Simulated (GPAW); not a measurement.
# MgTe: what the settings do to the optical spectrum

Aim: to see which settings the spectrum of MgTe depends on, and what each costs.

Program: GPAW 26.7.0. Level of theory: DFT, LDA, plane-wave PAW (GPAW data sets), scalar-relativistic, RPA, optical limit. Results are calculated unless marked as measured.

### Step 1. The starting structure

The structure is hexagonal, space group P6_3mc (No. 186). The conventional cell has a = 4.520 Å, b = 4.520 Å, c = 7.330 Å, α = 90.00°, β = 90.00°, γ = 120.00°. Nearest to Te lie 4 Mg at 2.74 to 2.82 Å. Nearest to Mg lie 4 Te at 2.74 to 2.82 Å. Farther neighbours and most contacts between anions are not listed.

Coordinates:

```cif
data_structure
_symmetry_space_group_name_H-M 'P6_3mc'
_symmetry_Int_Tables_number 186
_cell_length_a 4.5200
_cell_length_b 4.5200
_cell_length_c 7.3300
_cell_angle_alpha 90.000
_cell_angle_beta 90.000
_cell_angle_gamma 120.000
_cell_volume 129.69
loop_
_atom_site_label
_atom_site_type_symbol
_atom_site_symmetry_multiplicity
_atom_site_Wyckoff_symbol
_atom_site_fract_x
_atom_site_fract_y
_atom_site_fract_z
_atom_site_occupancy
Te1 Te 2 b 0.66667 0.33333 0.88500 1
Mg1 Mg 2 b 0.66667 0.33333 0.50000 1
```

### Step 2. Ground state

The self-consistent density comes first; it also tells whether there is a gap, which decides the occupations and the need for a Drude term.

This step: DFT, LDA, plane-wave PAW (GPAW data sets), scalar-relativistic, ground state (GPAW 26.7.0).

gs.py reads:

```python
from ase import Atoms
from ase.dft.bandgap import bandgap
from gpaw import GPAW, PW, FermiDirac

atoms = Atoms(['Te', 'Te', 'Mg', 'Mg'],
              cell=[[4.519999999997, 0.000000000000, 0.000000000000],
                    [-2.259999999998, 3.914434825103, 0.000000000000],
                    [0.000000000000, 0.000000000000, 7.330000000000]],
              scaled_positions=[[0.666666666667, 0.333333333333, 0.885000000000],
                                [0.333333333333, 0.666666666667, 0.385000000000],
                                [0.666666666667, 0.333333333333, 0.500000000000],
                                [0.333333333333, 0.666666666667, 0.000000000000]],
              pbc=[True, True, True])
atoms.calc = GPAW(mode=PW(400), xc='LDA', kpts={'size': (6, 6, 3), 'gamma': True},
                  occupations=FermiDirac(0.05), maxiter=150, txt='gs.txt')
print('energy (eV)', atoms.get_potential_energy())
print('Fermi level (eV)', atoms.calc.get_fermi_level())
print('valence electrons', atoms.calc.get_number_of_electrons())
print('gap (eV)', bandgap(atoms.calc, output=None)[0])
print('direct gap (eV)', bandgap(atoms.calc, direct=True, output=None)[0])
atoms.calc.write('gs.gpw')
```

On the command line:

```
> OMP_NUM_THREADS=1 python gs.py
```

Numbers of over 12 decimals in the logs are rounded to 6 here.

Output:

```text
__  _  _
 | _ |_)|_||  |
 |__||  | ||/\| - 26.7.0

Versions:
  Python: 3.12.14
  ASE:    3.29.0
  Numpy:  2.5.5
  Scipy:  1.18.1
  Libxc:  7.0.0

Input parameters:
  mode=PW(ecut=400.0),
  kpts=MonkhorstPack(size=(6, 6, 3), gamma=True),
  maxiter=150,
  occupations=Occupations(name='fermi-dirac', width=0.05, fixmagmom=False),
  xc=XC(name='LDA')

Diagonalizing LCAO Hamiltonian
Converting LCAO to pw mode

            Te
[...]
|          8 |        -8.280 |     2.000 |
|          9 |        -7.631 |     2.000 |
[...]
|         22 |         8.378 |     0.000 |
|         23 |         9.463 |     0.000 |

Gap: 2.329 eV
Transition (v -> c):
  (s=0, k=0, n=15, [0.00, 0.00, 0.00]) -> (s=0, k=0, n=16, [0.00, 0.00, 0.00])
No difference between direct/indirect transitions

--- standard output ---
energy (eV) -14.774439
Fermi level (eV) 3.224473
valence electrons 32.0
gap (eV) 2.329094
direct gap (eV) 2.329094
[key lines of the parts left out:]
Converged in 8 steps
Free energy:     -14.774439
dipole moment: (-0.000061, -0.000115, -4.194141)  # |e|*Ang
```

The job ended after 17 s (1 thread of Arm Neoverse V1, shared host; peak memory 0.16 GiB).

Numbers from this step:

- energy: -14.77 eV
- Fermi energy: 3.224 eV
- gap on the k-mesh: 2.329 eV
- direct gap on the mesh: 2.329 eV
- electrons: 32

There is a gap, 2.33 eV on this mesh (points off the mesh can give less), so no carriers' term is needed.

### Step 3. Bands for the response

At the fixed density, many empty bands are solved on the mesh of the response, since the spectrum sums over them.

This step: DFT, LDA, plane-wave PAW (GPAW data sets), scalar-relativistic, bands at fixed density (GPAW 26.7.0).

nscf.py reads:

```python
from ase.dft.bandgap import bandgap
from gpaw import GPAW, FermiDirac

calc = GPAW('gs.gpw').fixed_density(kpts={'size': (12, 12, 6), 'gamma': True}, nbands=82, convergence={'bands': 76},
                                    occupations=FermiDirac(0.001), txt='nscf.txt')
print('gap (eV)', bandgap(calc, output=None)[0])
print('direct gap (eV)', bandgap(calc, direct=True, output=None)[0])
print('top band over the Fermi level (eV)', min(calc.get_eigenvalues(kpt=k)[75] for k in range(len(calc.get_ibz_k_points()))) - calc.get_fermi_level())
calc.write('full.gpw', mode='all')
```

On the command line:

```
> OMP_NUM_THREADS=1 python nscf.py
```

Output:

```text
Diagonalizing LCAO Hamiltonian
Converting LCAO to pw mode
convergence criteria:
- Maximum integral of absolute [eigenst]ate change: 4e-08 eV^2 / valence electron
maximum number of iterations: 150

SCF iterations
|iter     |      energy | eigst |  dens |
|iter:   1||             | +3.64 |       |
|iter:   2||             | +2.47 |       |
|iter:   3||             | +1.58 |       |
[...]
|iter:  20||             | -7.02 |       |
|iter:  21||             | -7.38 |       |
|iter:  22||             | -7.64c|       |
SCF steps: 22
  __  _  _
 | _ |_)|_||  |
 |__||  | ||/\| - 26.7.0

Versions:
  Python: 3.12.14
  ASE:    3.29.0
  Numpy:  2.5.5
  Scipy:  1.18.1
  Libxc:  7.0.0

Input parameters:
  mode=PW(ecut=400.0),
  convergence={'bands': 76},
  gpts=array([21, 21, 35]),
  kpts=MonkhorstPack(size=(12, 12, 6), gamma=True),
  maxiter=150,
  nbands=82,
  occupations=Occupations(name='fermi-dirac', width=0.001, fixmagmom=False),
  parallel={},
  xc=XC(name='LDA')

--- standard output ---
gap (eV) 2.329094
direct gap (eV) 2.329094
top band over the Fermi level (eV) 28.501897
```

It took 13 min on 1 thread; peak memory 0.52 GiB.

### Step 4. Dielectric function, RPA

Transitions between filled and empty bands, summed over the zone, give the optical response, so mesh, band count and broadening shape it.

The induced potential is part of this response.

This step: DFT, LDA, plane-wave PAW (GPAW data sets), scalar-relativistic, RPA, optical limit (GPAW 26.7.0).

df.py reads:

```python
from gpaw.response.df import DielectricFunction

df = DielectricFunction('full.gpw', frequencies={'type': 'nonlinear', 'domega0': 0.03, 'omega2': 8},
                        ecut=30,
                        eta=0.2,
                        nbands=76,
                        txt='df.txt')
for direction in ['x', 'z']:
    df.get_dielectric_function(xc='RPA', direction=direction, filename=f'df_{direction}.csv')
```

On the command line:

```
> OMP_NUM_THREADS=1 python df.py
```

Output:

```text
Using integrator: PointIntegrator
NonLinearFrequencyDescriptor(from 0.000 to 106.549 eV, 546 points)
Nonperiodic BCs:  [False False False]
Using integrator: PointIntegrator
NonLinearFrequencyDescriptor(from 0.000 to 106.549 eV, 546 points)
Nonperiodic BCs:  [False False False]

Calculating chi0 body with:
    Ground state adapter containing:
    Number of spins: 1
    Number of kpoints: 864
    Number of irreducible kpoints: 100
    Number of completely occupied states: 16
    Number of partially occupied states: 16

    Linear response parametrization:
    q_c: [0.0, 0.0, 0.0]
[...]
Calculating chi0 optical extensions with:
    Ground state adapter containing:
    Number of spins: 1
    Number of kpoints: 864
    Number of irreducible kpoints: 100
    Number of completely occupied states: 16
    Number of partially occupied states: 16

    Linear response parametrization:
    Number of frequency points: 546
    Planewave cutoff: 30.0
    Number of bands: 76
    Number of planewaves: 43
    Broadening (eta): 0.2
Integrating chi0 head and wings.

Symmetries of q_c:
    Direct symmetries (Uq -> q): 6
    Indirect symmetries (TUq -> q): 6
In total 12 allowed symmetries.

100 groups of equivalent kpoints. 88.425926% reduction.

Integral kind: spectral function wings
```

Run time: 75 s. Hardware: 1 thread; peak memory 0.27 GiB.

This step gave:

```
electronic dielectric constant ε∞, mean over x, y and z (by symmetry where fewer were run) : 5.289
main peak of Im epsilon, first axis                                                        : 4.455 eV
centre of weight of the strongest loss peak in the window                                  : 13.26 eV
```

Values under the direct gap are tails of Lorentzian lines. Table of Im ε by photon energy; read off at these points:

```
photon energy (eV)   E ∥ x   E ∥ z
               0.0       0       0
               1.0  0.0781  0.0905
               2.0   0.248   0.329
               3.0    1.35    1.45
               4.0    6.78    8.81
               4.4    10.0    10.8
               4.5    10.1    10.0
               5.0    7.91    7.12
               6.0    5.78    5.59
               7.0    4.27    4.35
               8.0    2.99    2.88
               9.0    1.86    1.57
              10.0    1.13    1.09
              11.0   0.730   0.730
              12.0   0.454   0.584
              13.0   0.462   0.441
              14.0   0.347   0.340
              15.0   0.385   0.316
              16.0   0.324   0.313
              17.0   0.283   0.286
              18.0   0.261   0.273
              19.0   0.251   0.253
```

The Im ε (E ∥ x) has its highest peak at 4.47 eV. 

### Step 5. ALDA kernel

The adiabatic LDA kernel adds short-range exchange and correlation to the response; in crystals it binds no excitons.

This step: DFT, LDA, plane-wave PAW (GPAW data sets), scalar-relativistic, linear-response TDDFT with the ALDA kernel, optical limit (GPAW 26.7.0).

df.py: that of step 4 with these lines changed.

```diff
@@ -7,3 +7,3 @@
                         txt='df.txt')
-for direction in ['x', 'z']:
-    df.get_dielectric_function(xc='RPA', direction=direction, filename=f'df_{direction}.csv')
+for direction in ['x']:
+    df.get_dielectric_function(xc='ALDA', direction=direction, filename=f'df_{direction}.csv')
```

On the command line:

```
> OMP_NUM_THREADS=1 python df.py
```

Output:

```text
Using integrator: PointIntegrator
NonLinearFrequencyDescriptor(from 0.000 to 106.549 eV, 546 points)
Nonperiodic BCs:  [False False False]
Using integrator: PointIntegrator
NonLinearFrequencyDescriptor(from 0.000 to 106.549 eV, 546 points)
Nonperiodic BCs:  [False False False]

Calculating chi0 body with:
    Ground state adapter containing:
    Number of spins: 1
    Number of kpoints: 864
    Number of irreducible kpoints: 100
    Number of completely occupied states: 16
    Number of partially occupied states: 16

    Linear response parametrization:
    q_c: [0.0, 0.0, 0.0]
[...]
Calculating chi0 optical extensions with:
    Ground state adapter containing:
    Number of spins: 1
    Number of kpoints: 864
    Number of irreducible kpoints: 100
    Number of completely occupied states: 16
    Number of partially occupied states: 16

    Linear response parametrization:
    Number of frequency points: 546
    Planewave cutoff: 30.0
    Number of bands: 76
    Number of planewaves: 43
    Broadening (eta): 0.2
Integrating chi0 head and wings.

Symmetries of q_c:
    Direct symmetries (Uq -> q): 6
    Indirect symmetries (TUq -> q): 6
In total 12 allowed symmetries.

100 groups of equivalent kpoints. 88.425926% reduction.

Integral kind: spectral function wings
```

Run time: 77 s. Hardware: 1 thread; peak memory 0.61 GiB.

This step gave:

* electronic dielectric constant ε∞ along x: 5.578
* main peak of Im epsilon, first axis: 4.407 eV
* centre of weight of the strongest loss peak in the window: 13.41 eV

The runs together. The Im ε by photon energy; read off at these points:

```
photon energy (eV)  base run  ALDA kernel
               0.0         0            0
               1.0    0.0781       0.0890
               2.0     0.248        0.286
               3.0      1.35         1.60
               4.0      6.78         8.45
               4.4      10.0         11.6
               4.5      10.1         11.3
               5.0      7.91         7.99
               6.0      5.78         5.96
               7.0      4.27         4.31
               8.0      2.99         2.94
               9.0      1.86         1.76
              10.0      1.13         1.05
              11.0     0.730        0.682
              12.0     0.454        0.443
              13.0     0.462        0.458
              14.0     0.347        0.348
              15.0     0.385        0.383
              16.0     0.324        0.321
              17.0     0.283        0.275
              18.0     0.261        0.260
              19.0     0.251        0.245
```

ε∞ along x goes from 5.22 to 5.58, the main peak goes from 4.46 to 4.41 eV and the centre of weight of the strongest loss peak goes from 13.3 to 13.4 eV, at about the same cost with the bands' step included (this step alone took 77 s, against 75 s). The two runs hold different numbers of directions, so their times don't compare closely.

### Step 6. Fewer bands

The geometry of step 4 again, with the band count changed.

How many empty bands does the window need?

This step: DFT, LDA, plane-wave PAW (GPAW data sets), scalar-relativistic, RPA, optical limit (GPAW 26.7.0).

df.py reads:

```python
from gpaw.response.df import DielectricFunction

df = DielectricFunction('full.gpw', frequencies={'type': 'nonlinear', 'domega0': 0.03, 'omega2': 8},
                        ecut=30,
                        eta=0.2,
                        nbands=36,
                        txt='df.txt')
for direction in ['x']:
    df.get_dielectric_function(xc='RPA', direction=direction, filename=f'df_{direction}.csv')
```

On the command line:

```
> OMP_NUM_THREADS=1 python df.py
```

Output:

```text
Using integrator: PointIntegrator
NonLinearFrequencyDescriptor(from 0.000 to 89.957 eV, 531 points)
Nonperiodic BCs:  [False False False]
Using integrator: PointIntegrator
NonLinearFrequencyDescriptor(from 0.000 to 89.957 eV, 531 points)
Nonperiodic BCs:  [False False False]

Calculating chi0 body with:
    Ground state adapter containing:
    Number of spins: 1
    Number of kpoints: 864
    Number of irreducible kpoints: 100
    Number of completely occupied states: 16
    Number of partially occupied states: 16

    Linear response parametrization:
    q_c: [0.0, 0.0, 0.0]
[...]
Calculating chi0 optical extensions with:
    Ground state adapter containing:
    Number of spins: 1
    Number of kpoints: 864
    Number of irreducible kpoints: 100
    Number of completely occupied states: 16
    Number of partially occupied states: 16

    Linear response parametrization:
    Number of frequency points: 531
    Planewave cutoff: 30.0
    Number of bands: 36
    Number of planewaves: 43
    Broadening (eta): 0.2
Integrating chi0 head and wings.

Symmetries of q_c:
    Direct symmetries (Uq -> q): 6
    Indirect symmetries (TUq -> q): 6
In total 12 allowed symmetries.

100 groups of equivalent kpoints. 88.425926% reduction.

Integral kind: spectral function wings
```

Wall time 32 s (1 thread); peak memory 0.27 GiB.

Read-outs, printed or worked out from the files:

* electronic dielectric constant ε∞ along x: 5.185
* main peak of Im epsilon, first axis: 4.456 eV

The runs together. Table of Im ε by photon energy; read off at these points:

```
photon energy (eV)  base run  fewer bands
               0.0         0            0
               1.0    0.0781       0.0773
               2.0     0.248        0.246
               3.0      1.35         1.34
               4.0      6.78         6.70
               4.5      10.1         9.90
               5.0      7.91         7.77
               6.0      5.78         5.61
               7.0      4.27         4.25
               8.0      2.99         3.10
               9.0      1.86         2.01
              10.0      1.13         1.28
              11.0     0.730            -
              12.0     0.454            -
              13.0     0.462            -
              14.0     0.347            -
              15.0     0.385            -
              16.0     0.324            -
              17.0     0.283            -
              18.0     0.261            -
              19.0     0.251            -
```

ε∞ along x goes from 5.22 to 5.18 and the main peak stays at 4.46 eV, at about the same cost with the bands' step included (this step alone took 32 s, against 75 s). The two runs hold different numbers of directions, so their times don't compare closely.

### Step 7. A changed input

In this try the input is made faulty on purpose, to show what that does.

df.py: that of step 6 with these lines changed.

```diff
@@ -5,3 +5,3 @@
                         eta=0.2,
-                        nbands=36,
+                        nbands=136,
                         txt='df.txt')
```

On the command line:

```
> OMP_NUM_THREADS=1 python df.py
```

Output:

```text

--- standard output ---
[traceback left out]
AssertionError: (136, 82)
```

It took 1.2 s on 1 thread; peak memory 0.14 GiB.

The run ended with an error.

The fault put into the input: more bands than the ground-state file holds.

The base run's input doesn't have this fault.

(Continued in part 2 of 2.)

[Machine, clock and banner lines and Python warnings are left out of the logs.]

[Logs are printed without paths, hosts, clocks, repeated set-up lines and the standing remarks that a program may print on its own settings, such as how far it seeks lower states.]

[Hosts, paths, dates, database ids (printed as entryN), source tags and the programs' standing remarks are cut or masked in the printed files.]
